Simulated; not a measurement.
# V_F (site 1) in SnF4 (I4/mmm), charge 0, part 2 of 2

Aim: the structure, spin and electronic states of V_F (site 1) in SnF4 (I4/mmm) with charge 0. The model is a cell of 90 host atoms with 1 F taken out.

Plane-wave PAW DFT, r2SCAN and r2SCANh; relaxation and single points of a defect supercell.

So far: Set-up; Relaxing the atoms, r2SCAN.

## Step 3: Levels and charges at this geometry

Level of this step: plane-wave PAW DFT, r2SCAN; single point of a supercell.

This run also reports how far each state near the gap is spread, and the spin density at the nuclei.

Input file q0_M1.semi/input.yaml:

```yaml
crystal:
  checkpoint: "../q0_M1.relax.run"
  host: checkpoint
basis:
  ecutwfc: 500
  xc_grid: 2
hamiltonian:
  xc: r2scan
kpoints:
  mp_grid: { grid: [1, 1, 1] }
magnetization:
  spin_polarized: true
  initial_magnetization: 1
  spin_locking: { lock_magnetization: hard }
scf:
  occupations: { method: fixed }
  max_iter: 80
output:
  forces: true
  charged_corrections:
    epsilon: 2.51
    static_epsilon: [10.99, 10.99, 4.03]
    defect_position: [0.585203, 0.585203, 0.755609]
  eigenvalues: true
  eigenstates: { localisation: true }
  efg: {}
checkpoint:
  read: "../q0_M1.relax.run"
  write: "../q0_M1.semi.run"
  compress: false
  write_wavefunctions: false
  write_every: 100000
```

Started as:

```bash
$ dft run input.yaml --threads 32 --pin off --max-ram 131891MiB --backend cuda --events-out ev --progress --plain --runs-dir out
```

Numbers of over 12 decimals in the logs are rounded to 6 here.

The log of the run:

```text
[...]
crystal.checkpoint: the structure is that of <dir>, a `relax` run, at its step 4: its result, under r2scan at a charge of 0 e; 89 atoms read, 0 with a starting moment; crystal.structure_sha256 for this input is
Sn: output.efg is read without spin–orbit coupling, which moves field gradients at and beside such atoms by some per cent and up to a factor of two; PAW files take it under magnetization.noncollinear and magnetization.spin_orbit
[...]
GPU FFT provider: cuFFT
GPU libraries: cuBLAS 13.8.1, cuFFT 12.4.0, cuSOLVER 12.3.2
[...]
Crystal: 89 atoms, lattice volume = 1178.454 Å³
Basis set: ecut = 500 eV, 29911 PW (Γ), exchange–correlation on 180×180×144 points (8 copies of the dense FFT grid, shifted against one another)
Bands: 464, of which v1, the nominal top of the filled ones, is band 375 counted from 1 (374 counted from 0)
Symmetry: 1 space group operations
[...]
k-points: 1
[...]
Stability of the state it starts from, as read at its close in the collinear treatment: not read, because the mixer in use, unlike msr1, does not test its closes by its own steps (another_mixer); its run was given moments
Starting moments: Σ|m| = 1 μB on 89 of 89 sites; this step starts from the density that it was given
[...]
GPU buffer pool allocated for 583200 grid points (all kernels)
[...]
SCF iter   1: F=—  HF=-166214.325981 eV  |Δ(HF+E_count)|=         —  Δρ=1.03e-6 (↑1.03e-6 ↓1.02e-6)  dr2=2.62e-8  dr2_τ=6.21e-10  dr2_m=9.35e-12  M=1.000 μB ∫|m|=1.123 μB  Hψ=2278
[...]
SCF iter   2: F=-166214.325981 eV  HF=-166214.325981 eV  |Δ(HF+E_count)|=   4.57e-9  Δρ=7.46e-7 (↑7.45e-7 ↓7.46e-7)  dr2=1.61e-8  dr2_τ=3.37e-10  dr2_m=4.24e-13  M=1.000 μB ∫|m|=1.123 μB  Hψ=1685
SCF 1 converged in 2 iterations: F = -166214.325981 eV  dr2 = 1.61e-8
[...]
this state was not tested for a lower state beside it, because the mixer in use, unlike msr1, does not test its closes by its own steps (another_mixer; see scf.mixing.algorithm and scf.lower_state_search)
SCF converged after 2 iterations
Magnetization: 1.0000 μB (375.0000 up, 374.0000 down)
Absolute magnetization: 1.0780 μB (∫|ρ↑−ρ↓|, with the PAW one-centre terms)
[...]
Per-site moments (μB) at R_I (Å): [(0.000253048, 0.778924), (0.00026157, 0.777698), (2.7209931425179013e-5, 0.840753), [... 6 left out ...]
Free energy (F): -166214.325981 eV
[...]
Internal energy: -166214.325981 eV  (E = F + TS)
E sigma→0 (E₀):  -166214.325981 eV
Fermi energy:    4.357048 (↑ 4.357048, ↓ 1.924991) eV
[...]
--- Forces (eV/Å), atoms counted from 1 ---
  atom   1  Sn    -0.00593090     0.00491950     0.00477194
  atom   2  F      0.00283624     0.00444167    -0.00080255
  [... 4 atoms left out ...]
  [... 83 more lines of this table ...]
  max |Σ_I F_I| component: 1.31e-2 eV/Å
--- PAW observables at the nuclei: V_zz in 10²¹ V/m², potentials from the cell's mean, atoms counted from 1 ---
  [...]
--- Band table (eV) ---
[...]
```

Run time: 4.9 s. Hardware: 1 × NVIDIA GB200 with 32 threads of Arm Neoverse V2, shared host; peak memory 2.6 GiB.

From eigenstates.tsv, first k-point; energies on the run's zero. The participation number counts the atoms that a state is spread over, of 89; bands count from 0.

```csv
spin,band,energy (eV),occupation,participation,largest share on,share
down,368,1.825,1.00,17.6,F84,0.18
down,369,1.830,1.00,14.2,F84,0.13
down,370,1.873,1.00,20.0,F74,0.09
down,371,1.901,1.00,14.4,F84,0.19
down,372,1.909,1.00,11.2,F84,0.24
down,373,1.925,1.00,24.7,F56,0.06
down,374,5.591,0.00,8.2,Sn80,0.33
down,375,6.576,0.00,27.7,Sn80,0.15
down,376,7.473,0.00,47.3,Sn1,0.05
down,377,7.907,0.00,34.1,Sn55,0.08
down,378,7.921,0.00,35.5,Sn46,0.10
up,369,1.821,1.00,14.1,F84,0.14
up,370,1.865,1.00,19.0,F74,0.09
up,371,1.891,1.00,21.8,F84,0.11
up,372,1.897,1.00,16.5,F84,0.17
up,373,1.921,1.00,24.7,F56,0.06
up,374,4.357,1.00,4.0,Sn80,0.48
up,375,6.358,0.00,66.9,Sn80,0.03
up,376,7.441,0.00,51.4,Sn1,0.05
up,377,7.898,0.00,35.0,Sn55,0.07
up,378,7.911,0.00,36.3,Sn46,0.10
up,379,7.925,0.00,35.7,Sn65,0.09
```

Under r2SCAN at the zone centre alone, the highest filled state is spin up, spread over 4 of 89 atoms, and the lowest empty one, 1.23 eV above it, is spin down, spread over 8 of 89 atoms.

The largest moments in the atoms' spheres: Sn80 0.10, F83 0.05, F82 0.05, F72 0.05, F53 0.04, F84 0.04 μB.

Isotropic hyperfine couplings from the contact spin densities (Fermi contact term with core polarisation, no dipolar part), the largest:

```csv
atom,isotope,distance from the centre (Å),contact spin density (e/Å³),A (MHz)
Sn80,119Sn,1.91,90.4,-22454.6
F53,19F,2.83,1.18,733.8
F72,19F,2.83,1.18,733.2
F83,19F,2.83,1.17,732.6
F82,19F,2.83,1.17,729.8
Sn50,119Sn,4.51,1.47,-364.7
Sn70,119Sn,4.51,1.46,-363.0
Sn21,119Sn,4.51,1.46,-361.5
Sn60,119Sn,4.51,1.45,-359.7
F84,19F,3.82,0.158,98.2
```

## Step 4: Geometry, r2SCANh

A change of functional changes the forces, most of all where a carrier localises, so the structure is relaxed again under r2SCANh.

Input file q0_M1.hrelax/input.yaml:

```yaml
crystal:
  checkpoint: "../q0_M1.relax.run"
  host: checkpoint
basis:
  ecutwfc: 500
  xc_grid: 2
hamiltonian:
  xc: r2scanh
kpoints:
  mp_grid: { grid: [1, 1, 1] }
magnetization:
  spin_polarized: true
  initial_magnetization: 1
  spin_locking: { lock_magnetization: hard }
scf:
  occupations: { method: fixed }
  max_iter: 80
output:
  forces: true
  charged_corrections:
    epsilon: 2.51
    static_epsilon: [10.99, 10.99, 4.03]
    defect_position: [0.585203, 0.585203, 0.755609]
relax:
  f_tol: 0.03
  max_steps: 40
  escape_saddle: false
checkpoint:
  read: "../q0_M1.relax.run"
  write: "../q0_M1.hrelax.run"
  compress: false
  write_wavefunctions: true
  write_every: 100000
```

The log of the run:

```text
[...]
Warning: checkpoint.read: hamiltonian.xc differs: saved r2scan, current r2scanh; the SCF iterates under this deck's functional from the saved state
[...]
davidson cushion auto → on  (no smearing: the cushion is to keep the highest requested band from converging to the state above it; pin scf.eigensolver.cushion to override)
[...]
GPU FFT provider: cuFFT
GPU libraries: cuBLAS 13.8.1, cuFFT 12.4.0, cuSOLVER 12.3.2
[...]
Crystal: 89 atoms, lattice volume = 1178.454 Å³
Basis set: ecut = 500 eV, 29911 PW (Γ), exchange–correlation on 180×180×144 points (8 copies of the dense FFT grid, shifted against one another)
Bands: 464, of which v1, the nominal top of the filled ones, is band 375 counted from 1 (374 counted from 0)
Symmetry: 1 space group operations
[...]
k-points: 1
[...]
GPU buffer pool allocated for 583200 grid points (all kernels)
[...]
Free energy (F): -166200.445496 eV
[...]
Internal energy: -166200.445496 eV  (E = F + TS)
E sigma→0 (E₀):  -166200.445496 eV
Fermi energy:    3.882947 (↑ 3.882947, ↓ 1.110089) eV
[...]
--- Forces (eV/Å), atoms counted from 1 ---
  atom   1  Sn    -0.00072691    -0.00056225    -0.00111295
  atom   2  F     -0.00014504    -0.00022898    -0.00065134
  [... 4 atoms left out ...]
  [... 83 more lines of this table ...]
  max |Σ_I F_I| component: 2.93e-2 eV/Å
--- Band table (eV) ---
[...]
guard bands above this table: 43 of the run's 464 bands. The solve was not asked for them (output.publish_guard_bands: true or output.eigenvalues: true publishes all)
--- Relaxed structure (3 steps of the walk, 3 accepted, 0 SCFs on fresh bases) ---
  F+E_penalty+E_count = -166200.44549579 eV   max|allowed force component| = 6.885e-3 eV/Å
  atoms:
    - { symbol: Sn, position: [0.000427, -0.000242, -4.059313516356588e-5] }
    - { symbol: F, position: [0.251470, 0.250820, 0.256664] }
    [... 4 atoms left out ...]
  [... 83 more lines of this table ...]
[key lines of the parts left out:]
Magnetization: 1.0000 μB (375.0000 up, 374.0000 down)
```

The job ended after 25 s (1 × NVIDIA GB200 with 32 threads; peak memory 2.7 GiB).

Step by step:

```csv
step,energy less that of the first step (eV),largest force component (eV/Å)
1,0.0000,0.1973
2,-0.0250,0.0468
3,-0.0265,0.0069
```

The atoms that moved most (Å):

```csv
atom,dx,dy,dz,length
F84,0.000,0.001,-0.019,0.019
F81,0.003,0.002,0.013,0.013
F86,0.000,0.002,0.011,0.012
Sn80,0.000,0.001,-0.011,0.011
F89,-0.001,-0.002,-0.010,0.011
F76,0.004,0.000,0.009,0.010
F83,0.006,0.000,0.007,0.010
F54,-0.003,-0.001,-0.009,0.010
```

The largest force component ends at 0.0069 eV/Å, within the tolerance of 0.03 eV/Å. The energy fell by 0.03 eV.

The atoms nearest to the centre after the run:

```csv
atom,distance (Å)
Sn80,1.902
F59,2.763
F49,2.766
F89,2.772
F79,2.774
F53,2.831
F82,2.837
F72,2.838
F83,2.844
F58,2.893
F47,2.894
```

## Step 5: Single point

This run also reports how far each state near the gap is spread, and the spin density at the nuclei.

Input file q0_M1.hyb/input.yaml:

```yaml
crystal:
  checkpoint: "../q0_M1.hrelax.run"
  host: checkpoint
basis:
  ecutwfc: 500
  xc_grid: 2
hamiltonian:
  xc: r2scanh
kpoints:
  mp_grid: { grid: [1, 1, 1] }
magnetization:
  spin_polarized: true
  initial_magnetization: 1
  spin_locking: { lock_magnetization: hard }
scf:
  occupations: { method: fixed }
  max_iter: 80
output:
  forces: true
  charged_corrections:
    epsilon: 2.51
    static_epsilon: [10.99, 10.99, 4.03]
    defect_position: [0.585203, 0.585203, 0.755609]
  eigenvalues: true
  eigenstates: { localisation: true }
  efg: {}
checkpoint:
  read: "../q0_M1.hrelax.run"
  write: "../q0_M1.hyb.run"
  compress: false
  write_wavefunctions: false
  write_every: 100000
```

The log of the run:

```text
[...]
GPU FFT provider: cuFFT
GPU libraries: cuBLAS 13.8.1, cuFFT 12.4.0, cuSOLVER 12.3.2
[...]
Crystal: 89 atoms, lattice volume = 1178.454 Å³
Basis set: ecut = 500 eV, 29911 PW (Γ), exchange–correlation on 180×180×144 points (8 copies of the dense FFT grid, shifted against one another)
Bands: 464, of which v1, the nominal top of the filled ones, is band 375 counted from 1 (374 counted from 0)
Symmetry: 1 space group operations
[...]
k-points: 1
[...]
GPU buffer pool allocated for 583200 grid points (all kernels)
[...]
Frozen-core exchange: fock
[...]
SCF iter   2: F=-166200.445496 eV  HF=-166200.445496 eV  |Δ(HF+E_count)|=  1.46e-10  Δρ=2.45e-7 (↑2.45e-7 ↓2.29e-7)  dr2=6.04e-10  dr2_τ=5.15e-11  dr2_m=1.88e-10  M=1.000 μB ∫|m|=1.130 μB sched 1.00e-12)  Hψ=2060
SCF 1 converged in 2 iterations: F = -166200.445496 eV  dr2 = 6.04e-10
[...]
hybrid outer 1: dexx = +7.276e-12 eV, tail = 2.69e-9 eV
[...]
SCF 2 converged in 3 iterations: F = -166200.445496 eV  dr2 = 8.84e-12
[...]
Magnetization: 1.0000 μB (375.0000 up, 374.0000 down)
Absolute magnetization: 1.0839 μB (∫|ρ↑−ρ↓|, with the PAW one-centre terms)
[...]
Per-site moments (μB) at R_I (Å): [(0.00015021, 0.775900), (0.000160313, 0.774719), (8.260879723573931e-6, 0.840629), [... 6 left out ...]
Free energy (F): -166200.445496 eV
[...]
Internal energy: -166200.445496 eV  (E = F + TS)
E sigma→0 (E₀):  -166200.445496 eV
Fermi energy:    3.882942 (↑ 3.882942, ↓ 1.110089) eV
[...]
--- Forces (eV/Å), atoms counted from 1 ---
  atom   1  Sn    -0.00072645    -0.00056386    -0.00114940
  atom   2  F     -0.00014349    -0.00022747    -0.00065314
  [... 4 atoms left out ...]
  [... 83 more lines of this table ...]
  max |Σ_I F_I| component: 2.92e-2 eV/Å
[...]
--- Band table (eV) ---
[...]
```

Run time: 14 s. Hardware: 1 × NVIDIA GB200 with 32 threads; peak memory 3 GiB; 2.6 min of CPU time.

The column dr2 measures how far the density is from self-consistency, as an energy; F and HF (Harris–Foulkes) agree once it is small.

Under r2SCANh at the zone centre alone, the highest filled state is spin up, spread over 4 of 89 atoms, and the lowest empty one, 2.03 eV above it, is spin down, spread over 8 of 89 atoms.

The largest moments in the atoms' spheres: Sn80 0.10, F83 0.05, F82 0.05, F72 0.05, F53 0.05, F84 0.04 μB.

Isotropic hyperfine couplings from the contact spin densities (Fermi contact term with core polarisation, no dipolar part), the largest:

```csv
atom,isotope,distance from the centre (Å),contact spin density (e/Å³),A (MHz)
Sn80,119Sn,1.90,94.6,-23487.0
F53,19F,2.83,1.18,733.0
F72,19F,2.84,1.18,732.9
F82,19F,2.84,1.17,729.5
F83,19F,2.84,1.17,729.2
```

From the caveats of place-levels on the r2SCANh run of this state at the zone centre alone, each cut to its opening words:

- charge 0 (1 μB): its energy less the host's errs by more the larger the cell: their exchange is not summed between the same points
- charge 0 (1 μB): its only k-point is the zone centre, where a defect's energies can be off by tenths of an eV or more
- charge 0 (1 μB): its sublattices stand up to 0.0078 Å off the host's, which by the two runs' forces adds about -0.02 eV to its energy against the host's, and moves the band [...]
- charge 0 (1 μB): flagged: stability check not made

## Step 6: Summary of results

| Item | Value |
| --- | --- |
| charge | 0 |
| total moment | 1.00 μB, locked in the input |
| energy gained in the first finished relaxation of this state as set up | 4.54 eV, from the randomly displaced start |
| largest displacement from the ideal sites (r2SCANh) | 0.13 Å, counted against the far atoms |
| atoms nearest to the centre (r2SCANh) | Sn 1.90, F 2.76, F 2.77, F 2.77, F 2.77, F 2.83, F 2.84, F 2.84, F 2.84 Å |
| highest filled state at the first k-point (r2SCAN, zone centre alone) | spin up, spread over 4 of 89 atoms |
| lowest empty state at the first k-point (r2SCAN, zone centre alone) | 1.23 eV above it, spin down, spread over 8 of 89 atoms |
| largest moment in an atom's sphere (r2SCAN, zone centre alone) | 0.10 μB on Sn80, 1.9 Å from the centre |
| largest contact hyperfine coupling (r2SCAN, zone centre alone) | -22455 MHz (119Sn, Sn80) |
| highest filled state at the first k-point (r2SCANh, zone centre alone) | spin up, spread over 4 of 89 atoms |
| lowest empty state at the first k-point (r2SCANh, zone centre alone) | 2.03 eV above it, spin down, spread over 8 of 89 atoms |
| largest moment in an atom's sphere (r2SCANh, zone centre alone) | 0.10 μB on Sn80, 1.9 Å from the centre |
| largest contact hyperfine coupling (r2SCANh, zone centre alone) | -23487 MHz (119Sn, Sn80) |

At charge 0 the cell relaxes by 4.54 eV from its start (a figure that depends in part on that start) in its first finished relaxation; after the last one (r2SCANh) atoms stand up to 0.13 Å from the ideal sites; at the first k-point (r2SCAN, zone centre alone) the highest filled state is spread over 4 of 89 atoms and the lowest empty one lies 1.23 eV above it. place-levels (r2SCANh) holds charge 0 at 1 μB, and puts (+1/0) at 3.83 eV and (0/−1) at 4.29 eV above the valence top, with a gap of 5.28 eV. The energy fell by 4.542 eV from the randomly displaced start; against the sites as typed, F49 ends farthest off, by 0.13 Å, once the mean shift is taken out. Under r2SCANh, from the first step to the last the energy fell by 0.027 eV, and the largest move was 0.019 Å (F84). Limits (r2SCANh results): sampling at the zone centre alone can move energies of charged and open-shell states by tenths of an eV or more in cells of this size; spin–orbit coupling, which can matter with heavy atoms, is left out.

[Logs are printed without paths, hosts, clocks, repeated set-up lines and the standing remarks that a program may print on its own settings, such as how far it seeks lower states.]

[Hosts, paths, dates, database ids (printed as entryN), source tags and the programs' standing remarks are cut or masked in the printed files.]

[A defect's name tells the site on which it was built; relaxed atoms can leave that site.]

[For some hosts the program warned that the k-mesh of the response run may be too coarse for force constants and the static dielectric constant; such warnings are not shown here.]
